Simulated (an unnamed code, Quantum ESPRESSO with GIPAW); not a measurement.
# From a shielding tensor to span, skew and asymmetry: 1H in C2H8IN

A GIPAW calculation (PBEsol, plane-wave PAW, Quantum ESPRESSO with GIPAW in a patched development version; no macroscopic shape term) gives this shielding tensor, in ppm and Cartesian axes, for one H site of C2H8IN (atom 13; bound to C; site symmetry 1):

```
     20.481        4.245        1.941
      4.238       19.494        2.624
      1.287        1.856       20.638
```

The cell is the C2/m form of a database entry, atoms relaxed, static and at 0 K, with no spin-orbit coupling beside its heavy atoms.

Shifts follow from reference lines fitted to measured solids with this functional and these files. 1H: δ = (29.71 − σ) / 1.204, zero at TMS, fitted to 11 measured values, from Ca(BH4)2, Ca(OH)2, CsH2PO4, LiBH4, LiH, MgH2, NaH, NaOH and NH4H2PO4, with a scatter of 0.61 ppm r.m.s., with σ taken with the shape term of a sphere (6.7 ppm here). Kinds of site that fitted badly were split off after the misses were seen, so the scatter is that of the points kept.

**Task.** Find the isotropic shielding, the principal values, span and skew, and the reduced anisotropy and asymmetry, and turn them into shifts.

1. The isotropic value is a third of the trace: (20.481 + 19.494 + 20.638) / 3 = 20.20 ppm.

2. Line positions depend to first order on the symmetric part alone, (σ + σᵀ)/2. The antisymmetric part, at most 0.38 ppm here, drops out. Less the isotropic value, the symmetric part is

```
      0.277        4.242        1.614
      4.242       -0.710        2.240
      1.614        2.240        0.434
```

3. For this traceless matrix D, let p = tr(D²)/6 = 8.666 and q = det(D)/2 = 11.62. With φ = arccos(q / p^(3/2)) / 3 = 20.97°, the eigenvalues are 2√p cos(φ + 120°·m): 5.50, -0.92 and -4.57. So σ11 = 15.63, σ22 = 19.28 and σ33 = 25.70 ppm.

4. Span Ω = σ33 − σ11 = 10.07 ppm. Skew κ = 3(σ_iso − σ22)/Ω = 0.28.

5. In the Haeberlen order, zz is the value farthest from σ_iso (25.70), yy the nearest (19.28). The reduced anisotropy is σ_zz − σ_iso = 5.50 ppm and η = (σ_yy − σ_xx)/(σ_zz − σ_iso) = 0.66.

6. On the shift scale δ = (29.71 − σ − 6.69) / 1.204: δ_iso = 2.34 ppm, δ11 = 6.14, δ22 = 3.11, δ33 = -2.23 ppm. From the shielding alone, a static powder pattern of a rigid site has its edges at δ11 and δ33 and its peak at δ22; dipolar couplings among these abundant spins would blur it. The line's scatter, 0.61 ppm, is the least error to expect on δ_iso. The slope was fitted to isotropic values, so its use on principal values is an assumption. The sphere's term is a rough estimate taken as isotropic; its anisotropy can move the principal values by a few ppm, most in hexagonal and trigonal cells, where this build's susceptibility is unreliable.

Measured cost of this study's runs, whether or not they are used above (PBEsol, H8C2IN, 24 atoms, k-mesh 3×3×4, cutoff 55 Ry), all on 4 MPI ranks of Arm Neoverse V1, shared host:

| program | run | wall time |
| --- | --- | --- |
| Quantum ESPRESSO | SCF | 67 s |
| Quantum ESPRESSO's gipaw.x | NMR shieldings | 12 min |

Each time is that of one step. Some steps read the files of earlier runs, which need not all be listed here.

[Banner, clock, file and message-heading lines were taken out of the pw.x and gipaw.x logs.]

[Logs are printed without paths, hosts, clocks, repeated set-up lines and the standing remarks that a program may print on its own settings, such as how far it seeks lower states.]

[Hosts, paths, dates, database ids (printed as entryN), source tags and the programs' standing remarks are cut or masked in the printed files.]

[This study's Quantum ESPRESSO runs used a patched development version (8.0dev).]
